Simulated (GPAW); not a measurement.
The O K edge of atom 3 in SrOsO3 (Pm-3m), with 2 Os at 2.00 Å (linear, site symmetry 4/mmm), was computed in 2 ways: excited-electron core hole (neutral cell) and no core hole. Program and functional: GPAW, LDA, without spin-orbit coupling, Gaussian full width 0.9 eV up to 4 eV, rising linearly to 3.5 eV at 25 eV; cells of 5 and 10 atoms (the run without a hole in the smaller).

Each run is counted from its own lowest empty level or Fermi level and scaled to a mean of 1 over its first 20 eV.

```tsv
E (eV)	run 1	run 2
-2.0	0.00	0.00
-1.0	0.00	0.02
0.0	0.31	1.45
1.0	0.64	0.58
2.0	0.89	0.42
3.0	1.08	0.43
4.0	2.64	1.22
5.0	2.32	2.04
6.0	0.78	2.36
7.0	0.49	1.09
8.0	0.97	0.67
9.0	1.32	0.89
10.0	1.50	1.17
11.0	1.33	1.50
12.0	0.94	1.50
13.0	0.54	1.11
14.0	0.31	0.58
15.0	0.38	0.36
16.0	0.62	0.43
17.0	0.85	0.64
18.0	0.96	0.82
19.0	0.87	0.87
20.0	0.67	0.75
21.0	0.51	0.59
22.0	0.42	0.46
23.0	0.38	0.36
24.0	0.41	0.32
25.0	0.50	0.34
26.0	0.61	0.40
27.0	0.75	0.47
28.0	0.89	0.55
29.0	1.03	0.66
30.0	1.12	0.78
31.0	1.14	0.91
32.0	1.11	0.99
```

**Question.** Which run is which?

Run 1: excited-electron core hole (neutral cell) (area from −2 to 6 eV 8.3, main maxima 2.0 eV (0.89), 4.3 eV (2.88), 10.2 eV (1.53) and 18.1 eV (0.96)). Run 2: no core hole (area from −2 to 6 eV 7.4, main maxima 0.2 eV (1.63), 5.8 eV (2.41), 11.5 eV (1.56) and 18.7 eV (0.87)). With each curve scaled to its own mean, the area from −2 to 6 eV with the hole is 8.3 against 7.4, and the centre of weight from −1 to 20 eV moves by -0.1 eV (first and strongest maxima below 20 eV: 0.2 eV (1.63), 5.8 eV (2.41) and 11.5 eV (1.56) without the hole, 2.0 eV (0.89), 4.3 eV (2.88), 10.2 eV (1.53) and 18.1 eV (0.96) with it); the shape changes all the same, by 53 % r.m.s.

What the underlying runs cost (GPAW, LDA, SrOsO3, cutoff 500 eV), all on 4 MPI ranks of Intel Xeon Platinum 8488C (Sapphire Rapids), shared host:

| run | atoms | k-mesh | spectrum's k-mesh | empty bands | core hole | wall time |
| --- | --- | --- | --- | --- | --- | --- |
| SCF | 5 | 6×6×6 | – | – | – | 10 s |
| core-level spectrum | 5 | 9×9×9 | 8×8×8 | 46 | – | 40 s |
| core-level spectrum | 10 | 6×6×6 | 8×8×8 | 89 | XCH | 2.7 min |

[Banner, clock and machine lines of the logs are left out without a mark of their own.]

[Logs are printed without paths, hosts, clocks, repeated set-up lines and the standing remarks that a program may print on its own settings, such as how far it seeks lower states.]

[Hosts, paths, dates, database ids (printed as entryN), source tags and the programs' standing remarks are cut or masked in the printed files.]

[Lists of maxima count a maximum above −3 eV only where it reaches 4 % of the highest in the window and stands out from its surroundings by 2 % of it (1.5 % where it reaches 55 %); shoulders and weaker maxima are passed over, and of the rest the first, up to two pre-edge ones and the few strongest are named.]
